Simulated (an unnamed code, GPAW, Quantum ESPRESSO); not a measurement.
# The valence band of MgTe as photoemission sees it

Aim: the valence spectrum of MgTe from He I to hard X-rays, and which orbitals make each feature.

Main program and level: unnamed code, Quantum ESPRESSO 7.5 and GPAW 26.7.0; DFT, PBE, plane-wave PAW, default files, scalar-relativistic, in the first sound run; inputs show where later runs differ.

This is a report of a sequence of runs, with most program output left out.

**1. The starting structure**

The structure is hexagonal, space group P6_3mc (No. 186). The conventional cell has a = 4.520 Å, b = 4.520 Å, c = 7.330 Å, α = 90.00°, β = 90.00°, γ = 120.00°. Te has 4 Mg at 2.74 to 2.82 Å nearest. Nearest to Mg lie 4 Te at 2.74 to 2.82 Å. Farther neighbours and most contacts between anions are not listed.

**2. The base run**

First the ground state, then the DOS by atom and shell, which the cross sections turn into spectra. The DOS is taken on a denser mesh than the density.

input.yaml

```yaml
crystal:
  lattice:
    - [4.52, 0.0, 0.0]
    - [-2.26, 3.9144348251, 0.0]
    - [0.0, 0.0, 7.33]
  atoms:
    - { symbol: Te, position: [0.6666666667, 0.3333333333, 0.885] }
    - { symbol: Te, position: [0.3333333333, 0.6666666667, 0.385] }
    - { symbol: Mg, position: [0.6666666667, 0.3333333333, 0.5] }
    - { symbol: Mg, position: [0.3333333333, 0.6666666667, 0.0] }
kpoints:
  mp_grid: { grid: [6, 6, 4] }
  band_path:
    path:
      - [[0.0, 0.0, 0.0], [0.5, 0.0, 0.0], [0.333333, 0.333333, 0.0], [0.0, 0.0, 0.0], [0.0, 0.0, 0.5], [0.5, 0.0, 0.5], [0.333333, 0.333333, 0.5], [0.0, 0.0, 0.5]]
      - [[0.5, 0.0, 0.5], [0.5, 0.0, 0.0]]
      - [[0.333333, 0.333333, 0.5], [0.333333, 0.333333, 0.0]]
    npoints: 10
scf:
  occupations: { method: fermi_dirac, width: 0.02 }
  n_extra_bands: 12
hamiltonian:
  xc: pbe
  pseudopotentials: { kind: paw }
output:
  forces: true
  stress: true
  dos:
    projected: true
    de: 0.05
    e_range: [-28, 12]
    nscf_kmesh: { grid: [12, 12, 6] }
  fatbands: true
```

On the command line:

```sh
$ dft run input.yaml --threads 2 --pin off --max-ram 6144MiB --backend cpu --events-out ev --progress --plain --runs-dir out
```

Wall time 31 s (2 threads of Arm Neoverse V2, shared host); peak memory 0.49 GiB; 62 s of CPU time.

Numbers from this step:

| Item | Value |
| --- | --- |
| free energy | -17810.9780 eV |
| Fermi energy | 6.099 eV |
| symmetry operations | 12 |
| pressure | 2.411 GPa |
| gap on the k-mesh | 2.562 eV |
| zero of energy | valence-band maximum |
| share of occupied states in no projected shell | 0.0177 of the occupied states in the window |
| gap on the path | 2.562 eV |
| least direct gap on the path | 2.562 eV |
| valence top on path | 0 eV |

Electronic bands along the path, in eV, zero at the valence-band maximum; v1 is the highest filled band, c1 the lowest empty one:

```tsv
point	v4	v3	v2	v1	c1	c2	c3	c4
Γ	-0.65	-0.15	-0.15	0.00	2.56	2.92	5.22	5.22
halfway	-1.75	-1.09	-0.38	-0.33	3.56	3.88	4.99	5.58
M	-2.09	-1.42	-1.08	-0.61	3.03	3.83	4.28	5.51
halfway	-2.08	-1.80	-1.18	-1.11	3.79	4.08	4.85	5.69
K	-2.59	-1.57	-1.51	-1.51	3.47	5.81	5.81	6.08
halfway	-2.12	-1.29	-0.68	-0.44	4.35	4.40	4.69	4.87
Γ	-0.65	-0.15	-0.15	0.00	2.56	2.92	5.22	5.22
halfway	-0.58	-0.58	-0.23	-0.23	3.08	3.26	5.25	5.25
A	-0.41	-0.41	-0.41	-0.41	3.46	3.46	5.46	5.46
halfway	-1.11	-1.11	-0.77	-0.77	3.80	3.80	4.99	4.99
L	-1.06	-1.06	-0.97	-0.97	3.19	3.19	4.16	4.16
halfway	-1.70	-1.70	-0.77	-0.77	3.64	3.64	4.73	4.73
H	-2.16	-2.16	-0.69	-0.69	3.86	3.86	5.12	5.12
halfway	-1.20	-1.20	-0.92	-0.92	4.17	4.17	5.03	5.03
A	-0.41	-0.41	-0.41	-0.41	3.46	3.46	5.46	5.46
jump to L	-1.06	-1.06	-0.97	-0.97	3.19	3.19	4.16	4.16
halfway	-1.67	-1.32	-0.84	-0.75	3.10	3.19	4.71	5.00
M	-2.09	-1.42	-1.08	-0.61	3.03	3.83	4.28	5.51
jump to H	-2.16	-2.16	-0.69	-0.69	3.86	3.86	5.12	5.12
halfway	-2.48	-1.77	-1.09	-1.09	3.96	4.60	4.60	5.99
K	-2.59	-1.57	-1.51	-1.51	3.47	5.81	5.81	6.08
```

Of the projections kept (Te s, Te p, Mg s, not projected), the largest for each band there; the rest of the weight can lie on other orbitals:

```tsv
point	v4	v3	v2	v1	c1	c2	c3	c4
Γ	Te p 0.97	Te p 0.99	Te p 0.99	Te p 0.98	Mg s 0.68	Mg s 0.60	not projected 1.00	not projected 1.00
M	Te p 0.93	Te p 0.97	Te p 0.94	Te p 0.98	not projected 0.60	not projected 0.57	not projected 0.59	not projected 0.99
K	Te p 0.98	Te p 0.98	Te p 0.95	Te p 0.95	not projected 0.99	Mg s 0.57	Mg s 0.57	not projected 1.00
Γ	Te p 0.97	Te p 0.99	Te p 0.99	Te p 0.98	Mg s 0.68	Mg s 0.60	not projected 1.00	not projected 1.00
A	Te p 0.98	Te p 0.98	Te p 0.98	Te p 0.98	Mg s 0.48	Mg s 0.48	not projected 0.99	not projected 0.99
L	Te p 0.97	Te p 0.97	Te p 0.96	Te p 0.96	not projected 0.59	not projected 0.59	not projected 0.77	not projected 0.77
```

The DOS has structure finer than the step of the table below, so its rows give means over 1 eV, whole bins alone (the curve runs from -11.9 to 8.26 eV). Peaks (eV: height): total -9.6: 12.0, -3.0: 6.03, -0.7: 8.13, 3.9: 5.20; Te 5p -3.0: 4.39, -0.7: 7.83; Te 5s -9.6: 11.6; Mg 3s -9.8: 0.733, -3.0: 1.48, 3.9: 1.41, 4.8: 0.725; Mg 3p* 4.8: 3.46, 6.1: 3.72, 6.9: 4.30, 7.8: 3.19.

* holds the states left over by the projection beside any projected weight of its own. The DOS by E, zero at the valence-band maximum; means over each step; values in states/eV/cell:

```tsv
E (eV)	total	Te 5p	Te 5s	Mg 3s	Mg 3p*
-11	0.00461	0	0.00320	0.00140	7.8e-6
-10	3.98	0.0138	3.57	0.386	0.0127
-9	0.0135	3.2e-5	0.0134	2.5e-5	6.4e-5
-8	0	0	0	0	0
-7	0	0	0	0	0
-6	0	0	0	0	0
-5	0	0	0	0	0
-4	0.00405	0.00300	1.5e-5	0.00101	2.2e-5
-3	3.24	2.38	0.0748	0.753	0.0283
-2	2.66	2.40	0.0462	0.151	0.0630
-1	5.32	5.08	0.0169	0.0611	0.161
0	0.776	0.756	4.7e-4	0.00101	0.0187
1	0	0	0	0	0
2	0	0	0	2.0e-6	0
3	0.783	0.0835	0.0358	0.246	0.418
4	3.35	0.371	0.126	0.905	1.95
5	3.63	0.299	0.0460	0.556	2.73
6	3.51	0.164	0.0193	0.278	3.05
7	3.50	0.126	0.0154	0.223	3.13
```

This run's widths, added to any smearing of the DOS itself: Gaussian 0.45 eV, Lorentzian 0.05 eV plus 0.08 an eV of depth. Intensity against binding energy, zero at the valence-band maximum; values in % of the maximum within 13 eV:

```tsv
binding energy (eV)	21.2 eV	40.8 eV	1486.7 eV	2984.3 eV	9251.7 eV
-1.0	0.942	1.01	1.07	1.09	0.933
-0.5	1.79	1.87	1.94	1.95	1.61
0.0	12.0	12.0	12.1	12.1	9.45
0.5	71.0	70.8	70.9	70.9	54.9
1.0	93.5	93.8	93.7	93.7	72.6
1.5	66.7	67.8	67.7	67.6	52.8
2.0	45.3	47.4	47.2	47.1	37.3
2.5	32.6	36.8	35.9	35.7	28.9
3.0	46.6	55.4	51.6	50.7	40.2
3.5	18.7	22.3	20.7	20.3	16.1
4.0	3.56	4.27	4.25	4.24	3.61
4.5	1.49	1.86	2.08	2.13	2.02
5.0	0.877	1.18	1.52	1.59	1.68
5.5	0.593	0.891	1.35	1.45	1.67
6.0	0.436	0.773	1.38	1.52	1.87
6.5	0.341	0.757	1.58	1.76	2.28
7.0	0.282	0.834	1.99	2.25	3.02
7.5	0.248	1.05	2.76	3.16	4.33
8.0	0.240	1.52	4.34	4.98	6.94
8.5	0.275	2.68	8.10	9.33	13.1
9.0	0.438	6.31	19.8	22.8	32.3
9.5	0.930	16.1	50.8	58.7	83.1
10.0	1.10	18.0	54.5	62.8	88.7
10.5	0.597	8.62	24.9	28.6	40.3
11.0	0.273	3.44	9.89	11.4	16.0
11.5	-	1.70	4.90	5.62	7.89
```

Maxima picked by a test of local sharpness, so broad peaks and shoulders can be missing; peaks within 0.45 eV of a curve's cut are left out. Valence peaks, by row:

```tsv
photon energy (eV)	binding energy (eV)	height (% of the maximum within 13 eV)	main shell	its share (%)
21.2	3.014	46.99	Te 5p	97.17
21.2	0.8135	100	Te 5p	99.87
40.8	9.814	19.79	Te 5s	83.72
40.8	3.014	55.9	Te 5p	80.31
40.8	0.8135	100	Te 5p	98.2
1487	9.764	61.25	Te 5s	97.57
1487	3.014	51.99	Te 5p	87.11
1487	0.8135	100	Te 5p	99.07
2984	9.764	70.67	Te 5s	98.38
2984	3.014	51.14	Te 5p	88.6
2984	0.8135	100	Te 5p	99.1
9252	9.764	100	Te 5s	99.28
9252	2.964	40.58	Te 5p	85.8
9252	0.8135	77.42	Te 5p	98.63
```

Shapes are the site's partial DOS without matrix elements, which overweights lines from ligand s bands. Table of intensity, Mg L2,3 by emission energy less the core level's binding energy, zero at the valence-band maximum; read off at these points:

```tsv
emission energy less the core level's binding energy (eV)	intensity, Mg L2,3 (% of the unpolarised maximum)
-11.750	1.72
-11.500	2.31
-11.250	3.27
-11.000	4.96
-10.750	8.10
-10.500	13.8
-10.250	21.4
-10.000	26.4
-9.939	26.8
-9.750	24.3
-9.500	16.0
-9.250	9.13
-9.000	5.47
-8.750	3.57
-8.500	2.53
-8.250	1.90
-8.000	1.49
-7.750	1.22
-7.500	1.04
-7.250	0.906
-7.000	0.818
-6.750	0.759
-6.500	0.726
-6.250	0.715
-6.000	0.727
-5.750	0.764
-5.500	0.831
-5.250	0.939
-5.000	1.11
-4.750	1.37
-4.500	1.81
-4.250	2.57
-4.000	4.15
-3.750	8.24
-3.500	25.8
-3.250	74.4
-3.039	99.7
-3.000	97.0
-2.750	62.0
-2.500	31.9
-2.250	21.7
-2.000	19.1
-1.750	15.5
-1.500	12.8
-1.250	10.1
-1.000	7.84
-0.750	5.34
-0.500	2.17
-0.250	0.904
0.000	0.596
0.250	0.480
0.500	0.405
0.750	0.349
1.000	0.305
1.250	0.270
```

Sums over each group's atoms; left-over states aren't shared out by site. Site centres, by row:

```tsv
group	element	shell	occupied states	centre of occupied part (eV)	centre up to the window's top (eV)
Te1	Te	5s	3.725	-9.528	-8.644
Te1	Te	5p	10.64	-1.601	-0.9616
Mg3	Mg	3s	1.354	-4.811	1.347
```

Shapes are the site's partial DOS without matrix elements, which overweights lines from ligand s bands. Emission peaks, by row:

```tsv
line	energy (eV)	height (%)
Mg L2,3	-9.964	26.84
Mg L2,3	-3.064	100
```

Recipe: projected DOS times atomic cross section and asymmetry factor (linear light, 0° from the polarisation), occupied states only, Fermi edge at 20 K, a Lorentzian width of 0.05 eV growing by 0.08 eV per eV of binding energy, and a resolution of 0.45 eV. Curves are cut 10 eV under the photon energy, above any shell that the free atom's threshold puts out of reach, or at the lower edge of the window: 11.2 eV at 21.2 eV, 12 eV at 40.8 eV, 12 eV at 1486.7 eV, 12 eV at 2984.3 eV and 12 eV at 9251.7 eV. A star in tables and legends marks shells that hold the states left over by the projection (1.8 % of the filled ones), a stand-in for orbitals that the files don't project on. Matrix elements of the solid and inelastic losses aren't modelled, nor non-dipole terms, which matter above 3 keV.

Share of each shell in the spectrum's area (%), by photon energy:

```tsv
shell	21.2 eV	40.8 eV	1486.7 eV	2984.3 eV	9251.7 eV
Te 5s	0.5	11.6	33.0	36.7	52.0
Te 5p	98.4	80.3	64.4	61.5	47.0
Mg 3s	1.1	7.5	2.6	1.8	1.0
```

Cross sections used, in Mb an electron:

```tsv
shell	21.2 eV	40.8 eV	1486.7 eV	2984.3 eV	9251.7 eV
Te 5s	0.034	0.053	8.4e-4	2.4e-4	2.5e-5
Te 5p	1.4	0.15	6.2e-4	1.5e-4	9.8e-6
Mg 3s	0.12	0.085	1.8e-4	3.1e-5	1.4e-6
```

At this level the gap is 2.56 eV on the path.

**3. With spin–orbit coupling**

This step: DFT, PBE, plane-wave PAW, default files, with spin-orbit coupling (unnamed code).

Spin–orbit coupling splits and shifts levels of heavy atoms, so the bands are solved again with spinors.

input.yaml: that of step 2 with these lines changed.

```diff
@@ -20,6 +20,6 @@
   occupations: { method: fermi_dirac, width: 0.02 }
-  n_extra_bands: 12
+  n_extra_bands: 24
 hamiltonian:
   xc: pbe
-  pseudopotentials: { kind: paw }
+  pseudopotentials: { kind: paw_fr }
 output:
@@ -32,2 +32,6 @@
     nscf_kmesh: { grid: [12, 12, 6] }
+    method: { smearing: { sigma: 0.08, scheme: gaussian } }
   fatbands: true
+magnetization:
+  noncollinear: true
+  spin_orbit: true
```

Run time: 3.5 min. Hardware: 2 threads; peak memory 1.1 GiB.

This step gave:

- free energy: -17816.4672 eV
- Fermi energy: 6.215 eV
- pressure: 2.427 GPa
- gap on the k-mesh: 2.338 eV
- gap on the path: 2.338 eV
- least direct gap on the path: 2.338 eV

The electronic bands at the labelled points (eV, zero at the valence-band maximum; v1 is the highest filled band, c1 the lowest empty one):

```tsv
point	v4	v3	v2	v1	c1	c2	c3	c4
Γ	-0.11	-0.11	0.00	0.00	2.34	2.34	2.69	2.69
halfway	-0.80	-0.77	-0.35	-0.34	3.32	3.33	3.64	3.67
M	-1.39	-1.39	-0.75	-0.75	2.81	2.81	3.60	3.60
halfway	-1.56	-1.55	-1.20	-1.14	3.53	3.57	3.82	3.87
K	-1.84	-1.62	-1.57	-1.57	3.24	3.24	5.27	5.60
halfway	-1.03	-1.00	-0.54	-0.51	4.04	4.11	4.20	4.21
Γ	-0.11	-0.11	0.00	0.00	2.34	2.34	2.69	2.69
halfway	-0.54	-0.54	-0.19	-0.19	2.85	2.85	3.04	3.04
A	-0.39	-0.39	-0.39	-0.39	3.23	3.23	3.23	3.23
halfway	-0.90	-0.90	-0.88	-0.88	3.56	3.56	3.58	3.58
L	-1.02	-1.02	-1.02	-1.02	2.96	2.96	2.96	2.96
halfway	-1.04	-1.04	-0.89	-0.89	3.40	3.40	3.42	3.42
H	-0.98	-0.98	-0.84	-0.84	3.63	3.63	3.64	3.64
halfway	-1.13	-1.13	-0.98	-0.98	3.91	3.91	3.96	3.96
A	-0.39	-0.39	-0.39	-0.39	3.23	3.23	3.23	3.23
jump to L	-1.02	-1.02	-1.02	-1.02	2.96	2.96	2.96	2.96
halfway	-1.22	-1.22	-0.80	-0.80	2.88	2.88	2.97	2.97
M	-1.39	-1.39	-0.75	-0.75	2.81	2.81	3.60	3.60
jump to H	-0.98	-0.98	-0.84	-0.84	3.63	3.63	3.64	3.64
halfway	-1.41	-1.27	-1.23	-1.23	3.73	3.73	4.28	4.39
K	-1.84	-1.62	-1.57	-1.57	3.24	3.24	5.27	5.60
```

Of the projections kept (Te s, Te p, Mg s, not projected), the largest for each band there; the rest of the weight can lie on other orbitals:

```tsv
point	v4	v3	v2	v1	c1	c2	c3	c4
Γ	Te p 0.99	Te p 0.99	Te p 0.98	Te p 0.98	Mg s 0.68	Mg s 0.68	Mg s 0.60	Mg s 0.60
M	Te p 0.95	Te p 0.95	Te p 0.97	Te p 0.97	not projected 0.60	not projected 0.60	not projected 0.57	not projected 0.57
K	Te p 0.91	Te p 0.96	Te p 0.96	Te p 0.96	not projected 0.99	not projected 0.99	Mg s 0.60	Mg s 0.53
Γ	Te p 0.99	Te p 0.99	Te p 0.98	Te p 0.98	Mg s 0.68	Mg s 0.68	Mg s 0.60	Mg s 0.60
A	Te p 0.97	Te p 0.97	Te p 0.97	Te p 0.97	Mg s 0.48	Mg s 0.48	Mg s 0.48	Mg s 0.48
L	Te p 0.96	Te p 0.96	Te p 0.96	Te p 0.96	not projected 0.59	not projected 0.59	not projected 0.59	not projected 0.59
```

The DOS has structure finer than the step of the table below, so its rows give means over 0.5 eV, whole bins alone (the curve runs from -12.3 to 8.00 eV). Peaks (eV: height): total -9.90: 9.46, -3.40: 5.39, -1.00: 5.57, 5.30: 5.07; Te 5p -3.40: 3.97, -1.40: 5.18, -1.00: 5.33; Te 5s -9.90: 8.97; Mg 3s -10.00: 0.657, -3.40: 1.30, 3.60: 1.23, 4.60: 0.742; Mg 3p* 5.30: 4.30, 6.70: 3.96, 7.30: 3.20, 7.70: 3.37.

* holds the states left over by the projection beside any projected weight of its own. Table of DOS by E, zero at the valence-band maximum; means over each step; values in states/eV/cell:

```tsv
E (eV)	total	Te 5p	Te 5s	Mg 3s	Mg 3p*
-11.5	0	0	0	0	0
-11.0	0.00914	1.3e-5	0.00634	0.00277	1.6e-5
-10.5	1.31	0.00639	1.00	0.298	0.00236
-10.0	6.18	0.0205	5.67	0.468	0.0212
-9.5	0.498	0.00113	0.487	0.00788	0.00224
-9.0	0	0	0	0	0
-8.5	0	0	0	0	0
-8.0	0	0	0	0	0
-7.5	0	0	0	0	0
-7.0	0	0	0	0	0
-6.5	0	0	0	0	0
-6.0	0	0	0	0	0
-5.5	0	0	0	0	0
-5.0	0	0	0	0	0
-4.5	0	0	0	0	0
-4.0	0.0650	0.0484	3.1e-4	0.0158	3.8e-4
-3.5	3.66	2.71	0.0473	0.878	0.0269
-3.0	2.88	2.19	0.0981	0.556	0.0327
-2.5	2.09	1.80	0.0564	0.196	0.0406
-2.0	3.13	2.88	0.0337	0.135	0.0807
-1.5	4.65	4.40	0.0223	0.0901	0.137
-1.0	5.10	4.88	0.0142	0.0506	0.156
-0.5	2.18	2.10	0.00618	0.0137	0.0631
0.0	0.242	0.236	3.0e-4	5.0e-4	0.00540
0.5	0	6.6e-6	0	0	0
1.0	0	0	0	0	0
1.5	0	0	0	0	0
2.0	8.2e-4	0	2.6e-4	5.6e-4	0
2.5	0.0755	0.00672	0.0104	0.0354	0.0229
3.0	1.58	0.169	0.0647	0.486	0.861
3.5	3.72	0.387	0.155	1.02	2.16
4.0	3.04	0.356	0.0936	0.767	1.83
4.5	3.44	0.299	0.0537	0.572	2.51
5.0	3.49	0.265	0.0351	0.480	2.71
5.5	3.85	0.176	0.0217	0.290	3.36
6.0	3.27	0.167	0.0210	0.292	2.79
6.5	3.67	0.142	0.0157	0.241	3.28
7.0	3.30	0.119	0.0138	0.216	2.95
7.5	3.32	0.112	0.0131	0.211	2.98
```

Maxima picked by a test of local sharpness, so broad peaks and shoulders can be missing; peaks within 0.45 eV of a curve's cut are left out. Valence peaks, by row:

```tsv
photon energy (eV)	binding energy (eV)	height (% of the maximum within 13 eV)	main shell	its share (%)
21.2	3.278	55.41	Te 5p	97.43
21.2	1.028	100	Te 5p	99.83
40.8	9.978	22.92	Te 5s	83.72
40.8	3.278	64.72	Te 5p	81.73
40.8	1.028	100	Te 5p	97.8
1487	9.978	70.81	Te 5s	97.4
1487	3.278	60.74	Te 5p	87.88
1487	1.028	100	Te 5p	98.69
8048	9.978	100	Te 5s	99.11
8048	3.278	44.97	Te 5p	87.35
8048	1.028	73.95	Te 5p	98.2
```

Spectra as before, but with a recipe of its own (widths, and in some runs the light), which changes peak heights and what is resolved: Gaussian 0.15 eV, Lorentzian 0.2 eV plus 0.08 times the binding energy, linear light, analyser at 0°, Fermi edge at 300 K; some photon energies differ too.

Side by side:

```tsv
quantity	this run	base run	difference
gap on the path (eV)	2.3379	2.5615	-0.224
least direct gap on the path (eV)	2.3379	2.5615	-0.224
gap on the k-mesh (eV)	2.3379	2.5615	-0.224
```

One result that differs is the gap on the path, 2.34 eV against 2.56 eV.

(Continued in part 2 of 3.)

[Logs are printed without paths, hosts, clocks, repeated set-up lines and the standing remarks that a program may print on its own settings, such as how far it seeks lower states.]

[Hosts, paths, dates, database ids (printed as entryN), source tags and the programs' standing remarks are cut or masked in the printed files.]

[Maps of the electrostatic potential energy from the unnamed code leave out the sawtooth potential of an applied field or a dipole correction, so their vacuum need not be flat; work functions include it.]

[Peak lists hold at most the 14 tallest peaks of each spectrum; further lines can be left out.]
